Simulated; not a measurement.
## What goes wrong in a band-gap calculation: Cs2SnBr6 (Fm-3m)

Aim: a reference run on Cs2SnBr6 (Fm-3m), then inputs with one mistake each.

Main program and level: unnamed code; DFT, LDA, plane waves, PAW.

In doubt: too few empty bands were carried (step 6), so the values of those runs are not to be relied on.

### 1. Starting point

Symmetry: Fm-3m, No. 225, cubic system. Conventional cell: a = 10.827 Å, b = 10.827 Å, c = 10.827 Å, α = 90.00°, β = 90.00°, γ = 90.00°. Nearest to Cs lie 12 Br at 3.83 Å. Sn has 6 Br at 2.61 Å nearest. Br has 1 Sn at 2.61 Å and 4 Cs at 3.83 Å nearest. Farther neighbours and most contacts between anions are not listed.

Geometry: measured lattice cell, ions relaxed with LDA; the structure entry is the Materials Project's. The runs that relaxed it are not among those shown. Spin-orbit coupling is left out unless a step names it. The default PAW set here is soft_2. Its files were made with PBE.

### 2. The sound run: LDA bands

Levels along a band path, at the cheap level, show where the edges lie and whether the meshes to come will hold them.

File input.yaml:

```yaml
crystal:
  lattice:
    - [0.0, 5.41325, 5.41325]
    - [5.41325, 0.0, 5.41325]
    - [5.41325, 5.41325, 0.0]
  atoms:
    - { symbol: Cs, position: [0.75, 0.75, 0.75] }
    - { symbol: Cs, position: [0.25, 0.25, 0.25] }
    - { symbol: Sn, position: [0.0, 0.0, 0.0] }
    - { symbol: Br, position: [0.2414846498, 0.2414846498, 0.7585153502] }
    - { symbol: Br, position: [0.7585153502, 0.7585153502, 0.2414846498] }
    - { symbol: Br, position: [0.7585153502, 0.2414846498, 0.2414846498] }
    - { symbol: Br, position: [0.2414846498, 0.7585153502, 0.2414846498] }
    - { symbol: Br, position: [0.2414846498, 0.7585153502, 0.7585153502] }
    - { symbol: Br, position: [0.7585153502, 0.2414846498, 0.7585153502] }
kpoints:
  mp_grid: { grid: [4, 4, 4] }
  band_path:
    path:
      - [[0.0, 0.0, 0.0], [0.5, 0.0, 0.5], [0.625, 0.25, 0.625]]
      - [[0.375, 0.375, 0.75], [0.0, 0.0, 0.0], [0.5, 0.5, 0.5], [0.5, 0.25, 0.75], [0.5, 0.0, 0.5]]
    npoints: 10
hamiltonian:
  xc: lda
scf:
  occupations: { method: fermi_dirac, width: 0.02 }
  n_extra_bands: 7
output:
  eigenvalues: true
```

Started as:

```sh
$ dft run input.yaml --threads 24 --pin off --max-ram 82944MiB --backend cuda --events-out ev --progress --plain --runs-dir out --devices 1 --max-vram 78GiB
```

Numbers of over 12 decimals in the logs are rounded to 6 here.

What it wrote:

```text
scf.n_extra_bands = 7 over 37 filled bands (N_el = 74.0): the run solves 44 bands
GPUs: using 1 of 1 available (devices: 1).
Engine: dft, aarch64-unknown-linux-gnu
Pseudopotentials: kind: paw
Pseudopotential: Cs, paw, valence charge 9, recommended cutoff 420 eV (normal), Cs.paw
Pseudopotential: Sn, paw, valence charge 14, recommended cutoff 420 eV (normal), Sn.paw
Pseudopotential: Br, paw, valence charge 7, recommended cutoff 420 eV (normal), Br.paw
Functional definition: SPW92
  exchange = slater_x
  correlation = pw_c
device memory: the entry about to start is reckoned to put 14.0 GiB on a device that reports 166.6 GiB free (of which the cap on the GPU budget leaves the run 78.0 GiB)
GPU FFT provider: cuFFT
GPU libraries: cuBLAS 13.8.1, cuFFT 12.4.0, cuSOLVER 12.3.2
GPU matrix products: emulated (plane waves: as basis.precision tells), large ones in fixed point in workspaces of 1.00 GiB
Crystal: 9 atoms, lattice volume = 317.252 Å³
Basis set: ecut = 420 eV, 6183 PW (Γ)
Bands: 44, of which v1, the nominal top of the filled ones, is band 37 counted from 1 (36 counted from 0)
Symmetry: 48 space group operations
Space group: Fm-3m (ITA 225), of the structure as read, at distance tolerance 6.8e-5 Å
k-points: 8 of 64
Non-local potential: Cs, projectors of the file, l = 0: 3, l = 1: 2, l = 2: 2, l = 3: 2
Non-local potential: Sn, projectors of the file, l = 0: 2, l = 1: 2, l = 2: 2, l = 3: 2
Non-local potential: Br, projectors of the file, l = 0: 2, l = 1: 2, l = 2: 2
PAW form: soft (Blöchl's): semilocal exchange-correlation on the pseudo side does not see the compensation charge
PAW frozen core: Cs, regenerated for the run's functional, and the local potential with it (the file was generated under x = pbe(κ = 0.804, μ = 0.219515), c = pbe(β = 0.066725))
PAW frozen core: Sn, regenerated for the run's functional, and the local potential with it (the file was generated under x = pbe(κ = 0.804, μ = 0.219515), c = pbe(β = 0.066725))
PAW frozen core: Br, regenerated for the run's functional, and the local potential with it (the file was generated under x = pbe(κ = 0.804, μ = 0.219515), c = pbe(β = 0.066725))
PAW one-centre angular grid: Cs, 194 points (default); XC on 64 Gauss nodes
PAW one-centre angular grid: Sn, 590 points (default); XC on 64 Gauss nodes
PAW one-centre angular grid: Br, 110 points (default); XC on 64 Gauss nodes
Initial density: superposition of atomic densities (neutral atoms: chi_scale 0, normalization atom), corrected by the library's trained network
Initial wavefunctions: pseudopotential atomic-orbital guess
GPU buffer pool allocated for 157464 grid points (all kernels)
GPU transforms: local potential and band sums: pruned to the plane-wave sphere, on 54×54×54
Functional: x = slater, c = lda
SCF iter   1: F=—  HF=-33063.608793 eV  |F-HF|=—  |Δ(HF+E_count)|=         —  Δρ=4.49e-3  dr2=4.07e-2  ethr=1.77e-3  ⟨swp⟩=12.0  Hψ=1927  notcnv=0  defer=2
preconditioner: auto → Resta (q_TF=auto, 2.141 Å⁻¹)  ε∞=3.4  [insulator: Δε(μ)=1.169 eV  Ē_g=10.371 eV  σ=0.020 eV  W_gap=1.00  n_scr=58 (ndim 8)  ℏωp=16.1 eV  f_vac=0.023  D(μ)=0.00/eV (n_scr^D=0)  ε∞_Penn≈3.4]
SCF iter   2: F=—  HF=-33063.608524 eV  |F-HF|=—  |Δ(HF+E_count)|=   2.69e-4  Δρ=2.38e-3  dr2=1.35e-2  ethr=5.50e-5  ⟨swp⟩=3.1  Hψ=790  notcnv=0  defer=16
SCF iter   3: F=—  HF=-33063.606193 eV  |F-HF|=—  |Δ(HF+E_count)|=   2.33e-3  Δρ=4.02e-4  dr2=1.58e-3  ethr=1.82e-5  ⟨swp⟩=3.0  Hψ=593  notcnv=0  defer=18
SCF iter   4: F=—  HF=-33063.605810 eV  |F-HF|=—  |Δ(HF+E_count)|=   3.82e-4  Δρ=1.67e-4  dr2=1.28e-4  ethr=2.14e-6  ⟨swp⟩=2.0  Hψ=484  notcnv=0  defer=18
SCF iter   5: F=—  HF=-33063.605876 eV  |F-HF|=—  |Δ(HF+E_count)|=   6.57e-5  Δρ=3.23e-5  dr2=4.84e-6  ethr=1.73e-7  ⟨swp⟩=2.2  Hψ=589  notcnv=0  defer=18
SCF iter   6: F=—  HF=-33063.606100 eV  |F-HF|=—  |Δ(HF+E_count)|=   2.24e-4  Δρ=1.11e-5  dr2=4.23e-7  ethr=6.54e-9  ⟨swp⟩=2.0  Hψ=618  notcnv=0  defer=18
SCF iter   7: F=-33063.606100 eV  HF=-33063.606100 eV  |F-HF|=3.03e-8  |Δ(HF+E_count)|=   1.97e-7  Δρ=3.72e-6  dr2=6.52e-8  ethr=1.35e-10  ⟨swp⟩=10.4  Hψ=1386  notcnv=0
SCF 1 converged in 7 iterations: F = -33063.606100 eV  dr2 = 6.52e-8
[...]
device memory: the entry about to start is reckoned to put 8.4 GiB on a device that reports 166.6 GiB free (of which the cap on the GPU budget leaves the run 78.0 GiB)
NSCF: frozen V_eff on 62 k-points, pencils in batches of 32, up to order 196
SCF converged after 7 iterations
Free energy (F): -33063.606100 eV
Harris-Foulkes:  -33063.606100 eV  (|F-HF|=3.03e-8)
Internal energy: -33063.606100 eV  (E = F + TS)
E sigma→0 (E₀):  -33063.606100 eV
Fermi energy:    3.260302 eV
--- Per-component energies (eV) ---
  E_band       = -384.480362
  E_kinetic    = 1276.704280
  E_local      = -3610.502384  (includes V_loc(G=0)·N_el)
  E_nonlocal   = 470.114481
  E_hartree    = 1471.567814
  E_xc         = -2290.075672
  E_vxc        = -979.222051  (∫ρ·V_xc dr)
  E_paw        = -26771.724504  (= ΣΔE_a)
  E_vpaw       = -484.708514  (= ΣTr[D̂ρ^β])
  E_aug_tail   = -0.000004  (compensation charges beyond the density's cutoff)
  E_ewald      = -3611.895190
  E_core_change = 2.205079  (= ΣΔE_core)
  E_smearing   = -0.000000  (= −TS)
  E_closure    = 0.000000  (closes the sum)
  Σ components = -33063.606100   (vs F -33063.606100, Δ=0.00e0)
--- Band table (eV; the first three rows and the last of 8) ---
  k-point 0: bands = [... 33 lower, 2.2289, 2.6368, 2.6368, 2.6368, 3.8442, 7.4108, 7.6772, 7.6772, ... 3 higher]
  k-point 1: bands = [... 33 lower, 2.2168, 2.4728, 2.4728, 2.5220, 4.3459, 7.5615, 7.9912, 8.2645, ... 3 higher]
  k-point 2: bands = [... 33 lower, 2.1841, 2.3436, 2.3837, 2.3837, 4.7998, 7.3378, 8.7246, 8.9351, ... 3 higher]
  k-point 7: bands = [... 33 lower, 1.9626, 2.0197, 2.3206, 2.3206, 5.0949, 8.3655, 8.7735, 8.7735, ... 3 higher]
```

Run time: 1.6 s. Hardware: 1 × NVIDIA GB200 (shared by 2 runs) with 24 threads of Arm Neoverse V2, shared host; peak memory 1.1 GiB.

The column dr2 measures how far the density is from self-consistency, as an energy; F and HF (Harris–Foulkes) agree once it is small.

Numbers from this step:

| Quantity | Value |
| --- | --- |
| filled bands | 37 |
| gap | 1.207 eV |
| valence top at | Γ |
| conduction bottom at | Γ |
| least direct gap | 1.207 eV |

The gap is direct, at Γ.

### 3. Faulty input 1

Edit input.yaml of step 2 so:

```diff
@@ -19,5 +19,9 @@
     path:
-      - [[0.0, 0.0, 0.0], [0.5, 0.0, 0.5], [0.625, 0.25, 0.625]]
-      - [[0.375, 0.375, 0.75], [0.0, 0.0, 0.0], [0.5, 0.5, 0.5], [0.5, 0.25, 0.75], [0.5, 0.0, 0.5]]
-    npoints: 10
+      - [0.0, 0.0, 0.0]
+      - [0.5, 0.0, 0.5]
+      - [0.625, 0.25, 0.625]
+      - [0.375, 0.375, 0.75]
+      - [0.5, 0.5, 0.5]
+      - [0.5, 0.25, 0.75]
+    npoints: 1
 hamiltonian:
@@ -27,3 +31,6 @@
   n_extra_bands: 7
+  max_iter: 60
 output:
   eigenvalues: true
+basis:
+  ecutwfc: 80
```

What it wrote:

```text
Warning: basis.ecutwfc = 80 eV is below the records' recommended 420 eV, and the density's cutoff is lower with it unless basis.ecutrho_ratio is high enough to keep the records' density cutoff: compare with a run at a higher cutoff
[...]
GPUs: using 1 of 1 available (devices: 1).
[...]
GPU FFT provider: cuFFT
GPU libraries: cuBLAS 13.8.1, cuFFT 12.4.0, cuSOLVER 12.3.2
[...]
Crystal: 9 atoms, lattice volume = 317.252 Å³
Basis set: ecut = 80 eV, 531 PW (Γ)
Bands: 44, of which v1, the nominal top of the filled ones, is band 37 counted from 1 (36 counted from 0)
[... 1 set-up line left out ...]
[...]
k-points: 8 of 64
[...]
GPU buffer pool allocated for 13824 grid points (all kernels)
[...]
SCF iter   1: F=—  HF=-32746.700915 eV  |F-HF|=—  |Δ(HF+E_count)|=         —  Δρ=3.50e-1  dr2=3.48e2  ethr=1.77e-3  ⟨swp⟩=10.8  Hψ=1831  notcnv=0  defer=1
[...]
SCF iter  12: F=-32587.464288 eV  HF=-32587.464288 eV  |F-HF|=1.43e-9  |Δ(HF+E_count)|=   2.54e-8  Δρ=1.04e-6  dr2=4.40e-9  ethr=1.35e-10  ⟨swp⟩=2.0  Hψ=681  notcnv=0
SCF 1 converged in 12 iterations: F = -32587.464288 eV  dr2 = 4.40e-9
[...]
NSCF: frozen V_eff on 6 k-points
SCF converged after 12 iterations
Free energy (F): -32587.464288 eV
[...]
Internal energy: -32587.433162 eV  (E = F + TS)
E sigma→0 (E₀):  -32587.448725 eV
Entropy (-TS):   -0.031127 eV (-3.459 meV/atom)
Fermi energy:    2.549904 eV
[...]
--- Band table (eV; the first three rows and the last of 8) ---
  k-point 0: bands = [... 33 lower, 2.2415, 2.2415, 2.2415, 2.4733, 2.4733, 4.4477, 4.4477, 4.4477, ... 3 higher]
  k-point 1: bands = [... 33 lower, 2.1811, 2.1894, 2.1894, 2.5449, 2.5449, 4.1757, 4.6606, 4.6606, ... 3 higher]
  k-point 2: bands = [... 33 lower, 2.0893, 2.1957, 2.4966, 2.6372, 2.6372, 3.7833, 4.9941, 4.9941, ... 3 higher]
  k-point 7: bands = [... 33 lower, 1.8478, 2.1364, 2.1364, 2.4046, 2.6919, 4.6191, 4.7277, 4.7277, ... 3 higher]
```

The job ended after 1.4 s (1 × NVIDIA GB200 (shared by 2 runs) with 24 threads; peak memory 1 GiB).

It printed:

```
Fermi energy     : 2.550 eV
gap              : -0.1640 eV
least direct gap : 0 eV
```

Question: What is the fault?

The run ended normally, though the input holds a fault or crude settings.

The fault: cutoff far too low. The basis can't hold the pseudo-orbitals, so levels and energy are far off. The gap by band count reads -0.16 eV (the bands overlap) against 1.21 eV.

### 4. Faulty input 2

File input.yaml:

```yaml
crystal:
  lattice:
    - [0.0, 10.2295598108, 10.2295598108]
    - [10.2295598108, 0.0, 10.2295598108]
    - [10.2295598108, 10.2295598108, 0.0]
  atoms:
    - { symbol: Cs, position: [0.75, 0.75, 0.75] }
    - { symbol: Cs, position: [0.25, 0.25, 0.25] }
    - { symbol: Sn, position: [0.0, 0.0, 0.0] }
    - { symbol: Br, position: [0.23935161, 0.23935161, 0.76064839] }
    - { symbol: Br, position: [0.76064839, 0.76064839, 0.23935161] }
    - { symbol: Br, position: [0.76064839, 0.23935161, 0.23935161] }
    - { symbol: Br, position: [0.23935161, 0.76064839, 0.23935161] }
    - { symbol: Br, position: [0.23935161, 0.76064839, 0.76064839] }
    - { symbol: Br, position: [0.76064839, 0.23935161, 0.76064839] }
kpoints:
  mp_grid: { grid: [2, 2, 2] }
hamiltonian:
  xc: lda
scf:
  occupations: { method: fermi_dirac, width: 0.1 }
  n_extra_bands: 7
  max_iter: 50
output:
  eigenvalues: true
```

What it wrote:

```text
[...]
GPUs: using 1 of 1 available (devices: 1).
[...]
GPU FFT provider: cuFFT
GPU libraries: cuBLAS 13.8.1, cuFFT 12.4.0, cuSOLVER 12.3.2
[...]
Crystal: 9 atoms, lattice volume = 2140.922 Å³
Basis set: ecut = 420 eV, 41703 PW (Γ)
Bands: 44, of which v1, the nominal top of the filled ones, is band 37 counted from 1 (36 counted from 0)
[... 1 set-up line left out ...]
[...]
k-points: 3 of 8
[...]
GPU buffer pool allocated for 1000000 grid points (all kernels)
[...]
SCF iter   1: F=—  HF=-33050.683760 eV  |F-HF|=—  |Δ(HF+E_count)|=         —  Δρ=1.02e-2  dr2=1.28e1  ethr=1.77e-3  ⟨swp⟩=9.3  Hψ=497  notcnv=0
[...]
SCF iter  17: F=-33046.286969 eV  HF=-33046.286969 eV  |F-HF|=5.97e-8  |Δ(HF+E_count)|=   1.31e-8  Δρ=7.68e-7  dr2=6.88e-8  ethr=1.35e-10  ⟨swp⟩=51.0  Hψ=844  notcnv=0
smearing: bands 26 to 37 share 22.139 electrons (they would hold 22.000 with every lower band full and every higher one empty; bands counted from 0; each is filled to between 0.9142 and 0.9313 of a full level; at each k-point the levels lie within 2.4e-2 eV, against a smearing width of 0.1000 eV). The entropy term TS of this state is 0.9088 eV
SCF 1 converged in 17 iterations: F = -33046.286969 eV  dr2 = 6.88e-8
[...]
SCF converged after 17 iterations
Free energy (F): -33046.286969 eV
[...]
Internal energy: -33045.378208 eV  (E = F + TS)
E sigma→0 (E₀):  -33045.832588 eV
Entropy (-TS):   -0.908761 eV (-100.973 meV/atom)
Fermi energy:    -4.260919 eV
[...]
--- Band table (eV) ---
  k-point 0: bands = [... 33 lower, -4.5065, -4.5065, -4.4975, -4.4975, -4.4975, -3.9369, -3.9369, -3.9369, ... 3 higher]
  k-point 1: bands = [... 33 lower, -4.5055, -4.5042, -4.5005, -4.5005, -4.4998, -3.9379, -3.9358, -3.9358, ... 3 higher]
  k-point 2: bands = [... 33 lower, -4.5072, -4.5069, -4.5032, -4.5032, -4.4975, -3.9365, -3.9365, -3.9362, ... 3 higher]
```

The job ended after 1.6 s (1 × NVIDIA GB200 (shared by 2 runs) with 24 threads; peak memory 1.3 GiB; 3.6 s of CPU time).

It printed:

* Fermi energy: -4.261 eV
* gap: -0.002307 eV
* least direct gap: 1.85e-13 eV

What is the fault?

The run ended normally, though the input holds a fault or crude settings.

The fault: lattice typed in bohr. The numbers were read as ångström, so the cell is 1.89 times too long in every direction and the atoms are nearly free. The gap by band count reads 0.00 eV (the bands overlap) against 1.21 eV.

### 5. Faulty input 3

File input.yaml:

```yaml
crystal:
  lattice:
    - [0.0, 5.41325, 5.41325]
    - [5.41325, 0.0, 5.41325]
    - [5.41325, 5.41325, 0.0]
  atoms:
    - { symbol: Cs, position: [0.75, 0.75, 0.75] }
    - { symbol: Cs, position: [0.25, 0.25, 0.25] }
    - { symbol: Sn, position: [0.0, 0.0, 0.0] }
    - { symbol: Br, position: [0.2414846498, 0.2414846498, 0.7585153502] }
    - { symbol: Br, position: [0.7585153502, 0.7585153502, 0.2414846498] }
    - { symbol: Br, position: [0.7585153502, 0.2414846498, 0.2414846498] }
    - { symbol: Br, position: [0.2414846498, 0.7585153502, 0.2414846498] }
    - { symbol: Br, position: [0.2414846498, 0.7585153502, 0.7585153502] }
    - { symbol: Br, position: [0.7585153502, 0.2414846498, 0.7585153502] }
kpoints:
  mp_grid: { grid: [4, 4, 4] }
  band_path:
    path:
      - [0.0, 0.0, 0.0]
      - [0.5, 0.0, 0.5]
      - [0.625, 0.25, 0.625]
      - [0.375, 0.375, 0.75]
      - [0.5, 0.5, 0.5]
      - [0.5, 0.25, 0.75]
    npoints: 1
hamiltonian:
  xc: lda
scf:
  occupations: { method: fermi_dirac, width: 0.05 }
  n_extra_bands: 7
  max_iter: 60
output:
  eigenvalues: true
total_charge: 2
```

What it wrote:

```text
[...]
GPUs: using 1 of 1 available (devices: 1).
[...]
GPU FFT provider: cuFFT
GPU libraries: cuBLAS 13.8.1, cuFFT 12.4.0, cuSOLVER 12.3.2
[...]
Crystal: 9 atoms, lattice volume = 317.252 Å³
Basis set: ecut = 420 eV, 6183 PW (Γ)
Bands: 43, of which v1, the nominal top of the filled ones, is band 36 counted from 1 (35 counted from 0)
[... 1 set-up line left out ...]
[...]
k-points: 8 of 64
[...]
GPU buffer pool allocated for 157464 grid points (all kernels)
[...]
SCF iter   1: F=—  HF=-33070.445210 eV  |F-HF|=—  |Δ(HF+E_count)|=         —  Δρ=2.47e-2  dr2=6.52e0  ethr=1.77e-3  ⟨swp⟩=11.4  Hψ=1903  notcnv=0  defer=8
[...]
SCF iter   8: F=-33068.266267 eV  HF=-33068.266268 eV  |F-HF|=5.06e-9  |Δ(HF+E_count)|=   2.13e-7  Δρ=2.12e-6  dr2=1.81e-8  ethr=1.39e-10  ⟨swp⟩=14.8  Hψ=1535  notcnv=0
SCF 1 converged in 8 iterations: F = -33068.266267 eV  dr2 = 1.81e-8
[...]
SCF converged after 8 iterations
Free energy (F): -33068.266267 eV
[...]
Internal energy: -33068.163500 eV  (E = F + TS)
E sigma→0 (E₀):  -33068.214884 eV
Entropy (-TS):   -0.102768 eV (-11.419 meV/atom)
Fermi energy:    2.017332 eV
[...]
--- Band table (eV; the first three rows and the last of 8) ---
  k-point 0: bands = [... 32 lower, 1.8541, 1.8541, 2.2059, 2.2059, 2.2059, 3.6699, 7.6275, 7.6275, ... 3 higher]
  k-point 1: bands = [... 32 lower, 1.8391, 1.8391, 2.0635, 2.0635, 2.1007, 4.1262, 7.4959, 8.1613, ... 3 higher]
  k-point 2: bands = [... 32 lower, 1.8030, 1.8030, 1.9384, 1.9880, 1.9880, 4.5444, 7.2839, 8.7772, ... 3 higher]
  k-point 7: bands = [... 32 lower, 1.5149, 1.6071, 1.6512, 1.9251, 1.9251, 4.8129, 8.2347, 8.6020, ... 3 higher]
```

Elapsed: 1.2 s, on 1 × NVIDIA GB200 (shared by 2 runs) with 24 threads; peak memory 1 GiB.

It printed:

```
Fermi energy     : 2.017 eV
gap              : -0.2808 eV
least direct gap : 0 eV
```

What is wrong here?

The run ended normally, though the input holds a fault or crude settings.

The fault: a charged cell. The added or removed charge fills or empties states, and the cell is no longer the neutral crystal; it is another system. The gap by band count reads -0.28 eV (the bands overlap) against 1.21 eV.

### 6. Faulty input 4

Edit input.yaml of step 5 so:

```diff
@@ -29,7 +29,5 @@
 scf:
-  occupations: { method: fermi_dirac, width: 0.05 }
-  n_extra_bands: 7
-  max_iter: 60
+  occupations: { method: fermi_dirac, width: 2.5 }
+  n_extra_bands: 26
 output:
   eigenvalues: true
-total_charge: 2
```

What it wrote:

```text
[...]
GPUs: using 1 of 1 available (devices: 1).
[...]
GPU FFT provider: cuFFT
GPU libraries: cuBLAS 13.8.1, cuFFT 12.4.0, cuSOLVER 12.3.2
[...]
Crystal: 9 atoms, lattice volume = 317.252 Å³
Basis set: ecut = 420 eV, 6183 PW (Γ)
Bands: 63, of which v1, the nominal top of the filled ones, is band 37 counted from 1 (36 counted from 0)
[... 1 set-up line left out ...]
[...]
k-points: 8 of 64
[...]
GPU buffer pool allocated for 157464 grid points (all kernels)
[...]
SCF iter   1: F=—  HF=-33101.265261 eV  |F-HF|=—  |Δ(HF+E_count)|=         —  Δρ=3.18e-2  dr2=7.23e0  ethr=1.77e-3  ⟨swp⟩=9.6  Hψ=2870  notcnv=0
[...]
SCF iter   9: F=-33099.051339 eV  HF=-33099.051339 eV  |F-HF|=6.27e-9  |Δ(HF+E_count)|=   3.84e-8  Δρ=1.71e-6  dr2=2.53e-8  ethr=1.35e-10  ⟨swp⟩=3.1  Hψ=986  notcnv=0
WARN: the bands leave out some 2.353e-1 electrons a cell, over the threshold 1e-3 (by scf.eigensolver.empty_state_threshold): the first level above them, at 12.1787 eV, would hold 9.542e-2 of 2 at k-index 6, k = (0.0000, -0.5000, -0.5000) — raise scf.n_extra_bands (try 220 bands in all)
SCF 1 converged in 9 iterations: F = -33099.051339 eV  dr2 = 2.53e-8
[...]
SCF converged after 9 iterations
Free energy (F): -33099.051339 eV
[...]
Internal energy: -33013.687365 eV  (E = F + TS)
E sigma→0 (E₀):  -33056.369352 eV
Entropy (-TS):   -85.363974 eV (-9484.886 meV/atom)
Fermi energy:    4.694427 eV
[...]
--- Band table (eV; the first three rows and the last of 8) ---
  k-point 0: bands = [... 33 lower, 1.3276, 1.6142, 1.6142, 1.6142, 3.5737, 7.2682, 7.5125, 7.5125, ... 22 higher]
  k-point 1: bands = [... 33 lower, 1.3091, 1.4912, 1.4912, 1.5131, 4.0243, 7.3997, 7.8275, 8.0604, ... 22 higher]
  k-point 2: bands = [... 33 lower, 1.2642, 1.3558, 1.4390, 1.4390, 4.4511, 7.2013, 8.6021, 8.7165, ... 22 higher]
  k-point 7: bands = [... 33 lower, 1.0893, 1.1597, 1.3494, 1.3494, 4.7174, 8.1726, 8.6055, 8.6055, ... 22 higher]
```

Wall time 1.1 s (1 × NVIDIA GB200 (shared by 2 runs) with 24 threads); peak memory 1 GiB; 2.9 s of CPU time.

It printed:

```
Fermi energy     : 4.694 eV
gap              : 1.960 eV
least direct gap : 1.960 eV
```

**Question.** What is wrong here?

The run ended normally, though the input holds a fault or crude settings.

The fault: smearing of electronvolts. Such a width moves electrons across the gap and changes the density. The gap by band count reads 1.96 eV against 1.21 eV.

### 7. Results

* sound run: gap 1.21 eV
* cutoff far too low: converged, gap -0.16 eV
* lattice typed in bohr: converged, gap 0.00 eV
* a charged cell: converged, gap -0.28 eV
* smearing of electronvolts: converged, gap 1.96 eV

What this shows: 4 of the 4 faulty inputs ran to the end and printed a gap: a normal exit is no proof of a sound input, and warnings, forces and pressure in the log are worth a look.

[Paths, hosts, dates, memory and timing lines, banners, echoed tables and standing remarks are left out of the program output.]

[Logs are printed without paths, hosts, clocks, repeated set-up lines and the standing remarks that a program may print on its own settings, such as how far it seeks lower states.]

[Runs of the session that timed out or met a known fault of the program may be left out.]

[Cells called generated may have been cut or substituted from an entry of the Crystallography Open Database or the Materials Project.]

[Hosts, paths, dates, database ids (printed as entryN), source tags and the programs' standing remarks are cut or masked in the printed files.]
